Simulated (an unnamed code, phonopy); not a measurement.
## Yb: free energy at 300 K against volume, fitted and tested on a withheld row

System: Yb, 1 Yb in the cell, space group Fm-3m. From the study “Quasi-harmonic thermodynamics of Yb (Fm-3m)”.

Method: DFT PBEsol, scalar-relativistic, plane waves, PAW (unnamed code). C_P at room temperature is 104 % of the classical 3R an atom. In this metal the study includes the electrons' free energy, which adds a term that grows with temperature, so the heat capacities need not level off at 3R.

Computed values, one withheld:

```tsv
volume (Å³/atom)	free energy at 300 K (meV/atom)
31.992	6.96
32.474	5.40
32.732	4.96
33.489	5.14
34.264	7.43
35.057	?
35.869	18.08
```

Fit the rows given and predict the free energy at 300 K at volume = 35.057 Å³/atom.

**Law.** Energy against volume follows the Birch–Murnaghan form, which is a polynomial in the Eulerian strain: third order, a cubic in t = (V/33.489)^(−2/3) − 1. In symbols, E = c0 + c1 t + c2 t² + c3 t³, with free energy at 300 K in meV/atom.

**Fit.** Least squares on 6 rows gives c0 = 5.1392, c1 = -81.7506, c2 = 4580.18 and c3 = -1290.37.

```tsv
volume (Å³/atom)	t	computed	fit	computed − fit
31.992	0.030957	6.96	6.960	0.000
32.474	0.02073	5.40	5.401	-0.001
32.732	0.015359	4.96	4.959	0.001
33.489	0	5.14	5.139	0.001
34.264	-0.015136	7.43	7.430	0.000
35.869	-0.044739	18.08	18.080	0.000
```

The slope vanishes at t = 0.008958, so the minimum lies at V = 33.489 × (1 + t)^(−3/2) = 33.04 Å³/atom. There B = V d²E/dV² = (4/9)(1 + t)² (d²E/dt²) / V = 19.9 GPa.

**Prediction.** At volume = 35.057 Å³/atom, t = -0.030045, so the law predicts 11.765 meV/atom. The computed value is 11.76 meV/atom, within one unit of its last digit of the prediction. The row lies between fitted rows, so this is an interpolation. The miss is of the size of the rounding of the printed values.

Measured cost of this study's runs, whether or not they are used above (unnamed code, PBEsol, Yb, 1 atom), all on 8 threads of Arm Neoverse V1, shared host:

| run | k-mesh | cutoff | q-mesh | wall time |
| --- | --- | --- | --- | --- |
| SCF | 6×6×6 | 420 eV | – | 0.98 s |
| cell relaxation | 12×12×12 | 420 eV | – | 3.6 s |
| cell relaxation | 14×14×14 | 420 eV | – | 2.4 s |
| cell relaxation | 16×16×16 | 420 eV | – | 3.4 s |
| DFPT phonons and thermal expansion | 16×16×16 | 487.2 eV | 4×4×4 | 32 min |

[Logs are printed without paths, hosts, clocks, repeated set-up lines and the standing remarks that a program may print on its own settings, such as how far it seeks lower states.]

[Hosts, paths, dates, database ids (printed as entryN), source tags and the programs' standing remarks are cut or masked in the printed files.]

[A step with changed settings may run another functional than the one named; its input shows which.]
